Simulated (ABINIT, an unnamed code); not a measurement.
# LiCl (Fm-3m): one GW calculation in two programs, part 2 of 2

Aim: repeat a many-body step on LiCl (Fm-3m) in a second program.

ABINIT 10.8.3.22 (patched build) and the unnamed code; LDA and many-body steps on it, plane waves. Known limits of the many-body steps: not at the basis limit; coarse k mesh.

So far. Step 3 (Screening, 4×4×4 mesh, 68 bands, screening to 141.5 eV): Local fields lower ε∞ by 15 %. On a Γ-centred mesh this coarse the value itself is usually too large, while a short band sum pulls it down. Step 4 (ABINIT, norm-conserving, Godby-Needs plasmon pole): The gap on the mesh goes from 5.99 eV to 8.88 eV, a correction of +2.89 eV.

The database entry behind the starting cell differs from later determinations by our own check (0.1 to 0.3 % short, probably kX units), so it need not match the best structure at ambient conditions.

### 6. ABINIT, norm-conserving, contour deformation

This step: G0W0 on LDA, plane waves, norm-conserving pseudopotentials.

Input file run.abi:

```
acell 3*1.0 Angstrom
rprim 
  0.000000000000 2.564770000000 2.564770000000
  2.564770000000 0.000000000000 2.564770000000
  2.564770000000 2.564770000000 -0.000000000000
ntypat 2
znucl 3 17
natom 2
typat 1 2
xred 
  0.000000000000 0.000000000000 0.000000000000
  0.500000000000 0.500000000000 0.500000000000
pp_dirpath "pseudos"
pseudos "Li.upf, Cl.upf"
ecut 33
ngkpt 4 4 4
nshiftk 1
shiftk 0 0 0
kptopt 1
chksymbreak 0
istwfk *1
occopt 1
irdwfk 1
optdriver 4
nband 68
gwcalctyp 2
ecutsigx 33
symsigma 1
nkptgw 1
kptgw 
  0.0000000000 0.0000000000 0.0000000000
bdgw 
  3 9
ecuteps 5.2
irdscr 1
indata_prefix "in"
outdata_prefix "out"
tmpdata_prefix "tmp"
```

Launch:

```sh
$ abinit run.abi > log
```

Numbers of over 12 decimals in the logs are rounded to 6 here.

The log of the run:

```text
.Version 10.8.3.22 of ABINIT. v10.8.2 released Aug 2026.

 Symmetries : space group Fm -3 m (#225); Bravais cF (face-center cubic)
[... echo of the input left out ...]
== DATASET  1 ==================================================================
-   mpi_nproc: 1, omp_nthreads: -1 (-1 if OMP is not activated)

--- !DatasetInfo
iteration_state: {dtset: 1, }
dimensions: {natom: 2, nkpt: 8, mband: 68, nsppol: 1, nspinor: 1, nspden: 1, mpw: 2085, }
cutoff_energies: {ecut:  33.0, pawecutdg:  -1.0, }
electrons: {nelect:   1.00000000E+01, charge:   0.00000000E+00, occopt:   1.00000000E+00, tsmear:   1.00000000E-02, }

 SIGMA: Calculation of the GW corrections

 Based on a program developped by R.W. Godby, V. Olevano, G. Onida, and L. Reining.
 Incorporated in ABINIT by V. Olevano, G.-M. Rignanese, and M. Torrent.
.Using double precision arithmetic ; gwpc =  8

[... cell and pseudopotentials left out ...]
--------------------------------------------------------------------------------

 ==== K-mesh for the wavefunctions ====
 Number of points in the irreducible wedge :     8
[... list of points left out ...]
 Together with 48 symmetry operations and time-reversal symmetry
 yields    64 points in the full Brillouin Zone.

 ==== Q-mesh for screening function ====
 Number of points in the irreducible wedge :     8
[... list of points left out ...]
 Together with 48 symmetry operations and time-reversal symmetry
 yields    64 points in the full Brillouin Zone.

 vcoul_init : cutoff-mode = AUXILIARY_FUNCTION
 q-points for optical limit:   1
     1)      0.000010    0.000020    0.000030
 setmesh: FFT mesh size selected  =    36x   36x   36
          total number of points  =        46656

 Number of electrons calculated from density =   10.0000; Expected =   10.0000
[...]
number of symmetry operations                      48
 number of k-points in BZ                           64
 number of q-points in BZ                           64
 number of frequencies for dSigma/dE                 9
 frequency step for dSigma/dE [eV]                0.25
 number of omega for Sigma on real axis              0
 max omega for Sigma on real axis  [eV]           0.00
 zcut for avoiding poles [eV]                     0.10

 EPSILON^-1 parameters (SCR file):
 dimension of the eps^-1 matrix on file            137
 dimension of the eps^-1 matrix used               137
 number of plane-waves for wavefunctions          2085
 number of bands                                    68
 number of q-points in IBZ                           8
 number of frequencies                              24
 number of real frequencies                         16
 number of imag frequencies                          8

 matrix elements of self-energy operator (all in [eV])

 Perturbative Calculation

--- !SelfEnergy_ee
iteration_state: {dtset: 1, }
kpoint     : [   0.000,    0.000,    0.000, ]
spin       : 1
KS_gap     :    5.989
QP_gap     :    8.874
Delta_QP_KS:    2.885
data: !SigmaeeData |
     Band     E0 <VxcDFT>   SigX SigC(E0)      Z dSigC/dE  Sig(E)    E-E0       E
        3   0.082 -14.528 -18.906   2.191   0.793  -0.262 -16.261  -1.733  -1.651
        3   0.000   0.000   0.000   0.000   0.000   0.000   0.000   0.000   0.000
        4   0.082 -14.528 -18.906   2.191   0.793  -0.262 -16.261  -1.733  -1.651
[...]
9  11.664  -9.876  -4.327  -3.732   0.827  -0.209  -8.373   1.503  13.167
        9   0.000   0.000   0.000  -0.005   0.000   0.000  -0.004  -0.004  -0.004

== END DATASET(S) ==============================================================
================================================================================

 -outvars: echo values of variables after computation  --------
           etotal      0.0000000000E+00
            nband          68
             nkpt           8
          spgroup         225
 [... the other variables as echoed above ...]

 Calculation completed.
```

Numbers from this step:

| Quantity | Value |
| --- | --- |
| G0W0 gap on the points computed | 8.874 eV |
| starting gap on the mesh | 5.989 eV |
| k of the valence top | 0, 0, 0 |
| k of the conduction bottom | 0, 0, 0 |
| Z at the valence top | 0.793 |
| Z at the conduction bottom | 0.839 |
| least direct G0W0 gap on the computed points | 8.874 eV |

Against G0W0 in ABINIT (4×4×4 mesh, 68 bands, screening to 141.5 eV, Godby-Needs plasmon pole), the gap moves by −0.009 eV.

### 7. The unnamed code, norm-conserving, Godby-Needs plasmon pole

This step: unnamed code; G0W0 on LDA, plane waves, norm-conserving pseudopotentials.

Now the one-shot GW correction: screening in the RPA, then the self-energy of the levels asked for.

Input file input.yaml:

```yaml
crystal:
  lattice:
    - [0.0, 2.56477, 2.56477]
    - [2.56477, 0.0, 2.56477]
    - [2.56477, 2.56477, 0.0]
  atoms:
    - { symbol: Li, position: [0.0, 0.0, 0.0] }
    - { symbol: Cl, position: [0.5, 0.5, 0.5] }
kpoints:
  mp_grid: { grid: [4, 4, 4] }
hamiltonian:
  xc: lda
  pseudopotentials: { kind: nc, accuracy: standard }
scf:
  occupations: { method: fixed }
gw:
  n_empty_bands: 63
  ecut_chi: 141.5
  qp_bands: [v2, c2]
  qp_kpoints: [[0.0, 0.0, 0.0]]
  screening: { model: godby_needs }
  pair_densities: pseudo
  plasmon_pole_fit_frequency: 20.2148
basis:
  ecutwfc: 897.98
```

Launch:

```sh
$ dft run input.yaml --threads 1 --pin off --max-ram 1382MiB --backend cpu --events-out ev --progress --plain --runs-dir out
```

The log of the run:

```text
Warning: basis.ecutwfc = 897.98 eV is below the records' recommended 1006.821291 eV, and the density's cutoff is lower with it unless basis.ecutrho_ratio is high enough to keep the records' density cutoff: compare with a run at a higher cutoff
Engine: dft, aarch64-unknown-linux-gnu
Pseudopotentials: kind: nc
Pseudopotential: Li, nc, valence charge 3, recommended cutoff 1006.821291 eV (normal), Li.nc.paw (PseudoDojo's, or run here from an input of PseudoDojo's; its table is named by hamiltonian.pseudopotentials.accuracy)
Pseudopotential: Cl, nc, valence charge 7, recommended cutoff 761.918815 eV (normal), Cl.nc.paw (PseudoDojo's, or run here from an input of PseudoDojo's; its table is named by hamiltonian.pseudopotentials.accuracy)
Functional definition: SPW92
  exchange = slater_x
  correlation = pw_c
Crystal: 2 atoms, lattice volume = 33.742 Å³
Basis set: ecut = 897.98 eV, 2085 PW (Γ)
Bands: 9, of which v1, the nominal top of the filled ones, is band 5 counted from 1 (4 counted from 0)
Symmetry: 48 space group operations
Space group: Fm-3m (ITA 225), of the structure as read, at distance tolerance 3.2e-5 Å
k-points: 8 of 64
Non-local potential: Li, projectors of the file, l = 0: 2, l = 1: 2
Non-local potential: Cl, projectors of the file, l = 0: 2, l = 1: 2, l = 2: 2
Initial density: superposition of atomic densities (chi_scale 0.1, normalization cell, long waves kept (reshape's long-wave potential 0.00 eV rms))
Initial wavefunctions: pseudopotential atomic-orbital guess
Functional: x = slater, c = lda
SCF iter   1: F=—  HF=-643.764117 eV  |F-HF|=—  |Δ(HF+E_count)|=         —  Δρ=3.51e-2  dr2=2.27e-1  ethr=3.10e-3  ⟨swp⟩=5.0  Hψ=484  notcnv=0  defer=5
preconditioner: auto → none  [insulator: Δε(μ)=5.697 eV  Ē_g=13.581 eV  n_scr=8 (ndim 8)  ℏωp=18.1 eV  f_vac=0.000  ε∞_Penn≈2.8]
SCF iter   2: F=—  HF=-643.648958 eV  |F-HF|=—  |Δ(HF+E_count)|=   1.15e-1  Δρ=1.36e-2  dr2=3.87e-2  ethr=2.27e-3  ⟨swp⟩=2.5  Hψ=157  notcnv=0  defer=12
SCF iter   3: F=—  HF=-643.629904 eV  |F-HF|=—  |Δ(HF+E_count)|=   1.91e-2  Δρ=2.72e-3  dr2=1.86e-3  ethr=3.87e-4  ⟨swp⟩=2.2  Hψ=135  notcnv=0  defer=12
SCF iter   4: F=—  HF=-643.629309 eV  |F-HF|=—  |Δ(HF+E_count)|=   5.95e-4  Δρ=1.01e-3  dr2=6.23e-5  ethr=1.86e-5  ⟨swp⟩=3.5  Hψ=139  notcnv=0  defer=12
SCF iter   5: F=—  HF=-643.629320 eV  |F-HF|=—  |Δ(HF+E_count)|=   1.09e-5  Δρ=2.72e-5  dr2=1.09e-7  ethr=6.23e-7  ⟨swp⟩=1.5  Hψ=81  notcnv=0  defer=11
SCF iter   6: F=-643.629320 eV  HF=-643.629320 eV  |F-HF|=4.50e-10  |Δ(HF+E_count)|=   9.23e-8  Δρ=2.75e-6  dr2=1.59e-9  ethr=1.00e-9  ⟨swp⟩=6.5  Hψ=441  notcnv=0
SCF 1 converged in 6 iterations: F = -643.629320 eV  dr2 = 1.59e-9
NSCF: frozen V_eff on 8 k-points
G₀W₀ screening: q 1/8
[... further progress lines ...]
NSCF: frozen V_eff on 1 k-points
SCF converged after 6 iterations
Free energy (F): -643.629320 eV
Harris-Foulkes:  -643.629320 eV  (|F-HF|=4.50e-10)
Internal energy: -643.629320 eV  (E = F + TS)
E sigma→0 (E₀):  -643.629320 eV
Fermi energy:    1.463588 eV
--- Per-component energies (eV) ---
  E_band       = -103.656430
  E_kinetic    = 291.106071
  E_local      = -373.476264  (includes V_loc(G=0)·N_el)
  E_nonlocal   = -60.346817
  E_hartree    = 102.080288
  E_xc         = -165.503394
  E_vxc        = -165.099700  (∫ρ·V_xc dr)
  E_ewald      = -437.489205
  E_smearing   = -0.000000  (= −TS)
  E_closure    = -0.000000  (closes the sum)
  Σ components = -643.629320   (vs F -643.629320, Δ=0.00e0)
--- Band table (eV; the first three rows and the last of 8) ---
  k-point 0: bands = ["-40.9852", "-11.8811", "1.4636", "1.4636", "1.4636", "7.4479", "13.0414", "13.0414", "13.0414"]
  k-point 1: bands = ["-40.9833", "-11.6067", "-0.1701", "1.3267", "1.3267", "8.3318", "11.7926", "11.7926", "12.1156"]
  k-point 2: bands = ["-40.9816", "-11.2967", "-1.4320", "1.2046", "1.2046", "7.8542", "10.6056", "10.6056", "14.1227"]
  k-point 7: bands = ["-40.9803", "-11.0510", "-0.7341", "-0.7341", "0.3726", "10.7268", "11.2308", "11.5725", "11.5725"]
--- G₀W₀: ω_p = 20.2148 eV, 64 q-points, 63 empty bands' worth ---
  eigenvalues of the whole cell's RPA ε∞ on this k-mesh (on a slab, of 1 + 4πα/V) = 2.9993, 2.9993, 2.9993; static W/v taken at q = 0 is 0.333408
  GN-PPA: 350808/1095607 pairs with Re ω̃² < 0 across q-mesh
  bands read: the sum over 68 bands ends inside a degenerate multiplet in 1 slot, whose members it reads at an even weight; the widest, k=2: bands 68 to 69 (counted from 1) at 1/2 each
  `?` marks the rows in doubt; gw_qp.tsv's column doubts and the gw_qp event give each row's grounds
    ik  band        ε_KS         Σx   Σc(E_QP)       V_xc       Z   E_QP_lin       E_QP  E_QP is
     0     4      1.4636   -19.0295     2.7251   -14.5265  0.7992    -0.3365    -0.3143  root
     0     5      1.4636   -19.0295     2.7251   -14.5265  0.7992    -0.3365    -0.3143  root
     0     6      7.4479    -4.8325    -3.7842    -9.7300  0.8411     8.5686     8.5612  root
     0     7     13.0414    -4.3265    -4.0601    -9.8748  0.7797    14.4290    14.5297  root ?
```

Wall time 3.6 s (1 thread); peak memory 0.29 GiB.

This step gave:

- G0W0 gap on the points computed: 8.875 eV
- starting gap on the mesh: 5.984 eV
- Z at the valence top: 0.7992
- Z at the conduction bottom: 0.8411
- k of the valence top: 0, 0, 0
- k of the conduction bottom: 0, 0, 0
- gap by the linearised equation: 8.905 eV

Against G0W0 in ABINIT (4×4×4 mesh, 68 bands, screening to 141.5 eV, Godby-Needs plasmon pole), the gap moves by −0.008 eV.

### 8. The unnamed code, PAW, contour deformation

This step: G0W0 on LDA, plane waves, PAW.

input.yaml, the sections that differ from step 7:

```yaml
hamiltonian:
  xc: lda
gw:
  n_empty_bands: 63
  ecut_chi: 141.5
  qp_bands: [v2, c2]
  qp_kpoints: [[0.0, 0.0, 0.0]]
  screening: { model: contour_deformation }
# crystal, kpoints, scf: as in step 7
# basis: removed
```

The log of the run:

```text
[...]
Crystal: 2 atoms, lattice volume = 33.742 Å³
Basis set: ecut = 420 eV, 645 PW (Γ)
Bands: 9, of which v1, the nominal top of the filled ones, is band 5 counted from 1 (4 counted from 0)
Symmetry: 48 space group operations
[...]
k-points: 8 of 64
[...]
SCF iter   1: F=—  HF=-1249.441782 eV  |F-HF|=—  |Δ(HF+E_count)|=         —  Δρ=6.74e-3  dr2=1.18e-2  ethr=1.77e-3  ⟨swp⟩=4.2  Hψ=408  notcnv=0  defer=8
[...]
SCF iter   6: F=-1249.433768 eV  HF=-1249.433768 eV  |F-HF|=6.82e-13  |Δ(HF+E_count)|=  4.09e-10  Δρ=4.63e-7  dr2=2.36e-11  ethr=3.40e-11  ⟨swp⟩=2.5  Hψ=353  notcnv=0
SCF 1 converged in 6 iterations: F = -1249.433768 eV  dr2 = 2.36e-11
[...]
NSCF: frozen V_eff on 8 k-points
G₀W₀ screening: q 1/8
[... further progress lines ...]
[...]
SCF converged after 6 iterations
Free energy (F): -1249.433768 eV
[...]
Internal energy: -1249.433768 eV  (E = F + TS)
E sigma→0 (E₀):  -1249.433768 eV
Fermi energy:    1.499167 eV
[...]
--- Band table (eV; the first three rows and the last of 8) ---
[...]
--- G₀W₀: contour deformation, 5 samples at zero and on the imaginary axis and 2 off it, 64 q-points, 63 empty bands' worth ---
[...]
0     4      1.4992   -21.2794     2.6826   -17.1943  0.7947     0.0777     0.0968  root
     0     5      1.4992   -21.2794     2.6826   -17.1943  0.7947     0.0777     0.0968  root
     0     6      7.4804    -6.3331    -3.7666   -11.2659  0.8380     8.6574     8.6466  root
     0     7     13.0721    -4.4906    -4.1391   -10.1412  0.8272    14.6088    14.5836  root
```

Run time: 2.2 s. Hardware: 1 thread; peak memory 0.26 GiB.

This step gave:

- G0W0 gap on the points computed: 8.550 eV
- starting gap on the mesh: 5.981 eV
- Z at the valence top: 0.7947
- Z at the conduction bottom: 0.8380
- k of the valence top: 0, 0, 0
- k of the conduction bottom: 0, 0, 0
- gap by the linearised equation: 8.580 eV

Against G0W0 in ABINIT (4×4×4 mesh, 68 bands, screening to 141.5 eV, contour deformation), the gap moves by −0.324 eV.

### 9. The unnamed code, norm-conserving, contour deformation

This step: G0W0 on LDA, plane waves, norm-conserving pseudopotentials.

input.yaml: that of step 8 with these lines changed.

```diff
@@ -12,2 +12,3 @@
   xc: lda
+  pseudopotentials: { kind: nc, accuracy: standard }
 scf:
@@ -20 +21,4 @@
   screening: { model: contour_deformation }
+  pair_densities: pseudo
+basis:
+  ecutwfc: 897.98
```

The log of the run:

```text
[...]
Crystal: 2 atoms, lattice volume = 33.742 Å³
Basis set: ecut = 897.98 eV, 2085 PW (Γ)
Bands: 9, of which v1, the nominal top of the filled ones, is band 5 counted from 1 (4 counted from 0)
Symmetry: 48 space group operations
[...]
k-points: 8 of 64
[...]
E sigma→0 (E₀):  -643.629320 eV
Fermi energy:    1.463588 eV
[...]
--- Band table (eV; the first three rows and the last of 8) ---
[...]
0     4      1.4636   -19.0295     2.7016   -14.5265  0.7927    -0.3703    -0.3378  root
     0     5      1.4636   -19.0295     2.7016   -14.5265  0.7927    -0.3703    -0.3378  root
     0     6      7.4479    -4.8325    -3.8021    -9.7300  0.8374     8.5527     8.5432  root
     0     7     13.0414    -4.3265    -4.1149    -9.8748  0.8268    14.4973    14.4749  root
[key lines of the parts left out:]
SCF converged after 6 iterations
Free energy (F): -643.629320 eV
```

Run time: 3.8 s. Hardware: 1 thread; peak memory 0.26 GiB.

This step gave:

```
G0W0 gap on the points computed : 8.881 eV
starting gap on the mesh        : 5.984 eV
k of the valence top            : 0, 0, 0
k of the conduction bottom      : 0, 0, 0
gap by the linearised equation  : 8.923 eV
```

Against G0W0 in ABINIT (4×4×4 mesh, 68 bands, screening to 141.5 eV, contour deformation), the gap moves by +0.007 eV.

### 10. Side by side

Times are wall times on the hardware named with each run, good to a factor of about two. A run's time includes the screening step that it read.

```
                                              run   mesh  bands  screening cutoff (eV)  DFT gap (eV)  gap on the mesh (eV)  direct (eV)  ε∞ used   time
ABINIT, norm-conserving, Godby-Needs plasmon pole  4×4×4     68                  141.5         5.989                 8.883        8.883     3.00      -
     ABINIT, norm-conserving, contour deformation  4×4×4     68                  141.5         5.989                 8.874        8.874     3.00      -
unnamed code, norm-conserving, Godby-Needs plasmon pole  4×4×4     68                  141.5         5.984                 8.875            -     3.00  3.6 s
                unnamed, PAW, contour deformation  4×4×4     68                  141.5         5.981                 8.550            -     3.00  2.2 s
    unnamed, norm-conserving, contour deformation  4×4×4     68                  141.5         5.984                 8.881            -     3.00  3.8 s
```

### 11. Outcome

```yaml
abinit_norm_conserving_godby_needs_plasmon_pole: 8.883 eV
abinit_norm_conserving_contour_deformation: 8.874 eV
dft_norm_conserving_godby_needs_plasmon_pole: 8.875 eV
dft_paw_contour_deformation: 8.550 eV
dft_norm_conserving_contour_deformation: 8.881 eV
known_limits: not at the basis limit; coarse k mesh
```

**Reading.** The unnamed code, norm-conserving, Godby-Needs plasmon pole lies −0.008 eV from ABINIT, norm-conserving, Godby-Needs plasmon pole; the starts differ by −0.005 eV and the shifts by −0.003 eV. The unnamed code solves the quasiparticle equation for its root while ABINIT linearises it; linearised, the unnamed code gives 8.905 eV, +0.022 eV from ABINIT. The unnamed code, PAW, contour deformation lies −0.324 eV from ABINIT, norm-conserving, contour deformation; the starts differ by −0.008 eV and the shifts by −0.317 eV. The unnamed code solves the quasiparticle equation for its root while ABINIT linearises it; linearised, the unnamed code gives 8.580 eV, −0.294 eV from ABINIT. The unnamed code, norm-conserving, contour deformation lies +0.007 eV from ABINIT, norm-conserving, contour deformation; the starts differ by −0.005 eV and the shifts by +0.012 eV. The unnamed code solves the quasiparticle equation for its root while ABINIT linearises it; linearised, the unnamed code gives 8.923 eV, +0.049 eV from ABINIT. Rows with PAW differ in potentials and in the treatment of core-valence exchange; only pairs with norm-conserving files and the same frequency model test the programs themselves. The unnamed code builds its density on the GW mesh itself and its time holds the whole chain; ABINIT read a density from a denser mesh. Bands and cutoff are finite, so the gap is not at the basis limit. The miss can reach some tenths of an eV and take either sign; the mesh is an error of its own. In the G0W0 runs levels were corrected at 1 k point alone, so a gap called «on the mesh» is the least over those, and an edge elsewhere would be missed. The 4×4×4 mesh is coarse for this cell (its supercell is 15 Å along the shortest edge). The RPA ε∞ on it, from the LDA start, is 3.00; such meshes misread the long-range screening, most where the gap is narrow.

[Paths, hosts, dates, memory and timing lines, banners, echoed tables and standing remarks are left out of the program output.]

[Logs are printed without paths, hosts, clocks, repeated set-up lines and the standing remarks that a program may print on its own settings, such as how far it seeks lower states.]

[Runs of the session that timed out or met a known fault of the program may be left out.]

[Hosts, paths, dates, database ids (printed as entryN), source tags and the programs' standing remarks are cut or masked in the printed files.]

[G0W0 gaps are taken among the corrected bands and points alone; a level outside them can change the order at an edge.]

[Where the unnamed code stands beside ABINIT at settings called matched, ABINIT's density can come from a denser mesh and the files from another edition; pairs whose starting gaps differed by over 0.03 eV were left out, so agreement reads better than it is.]
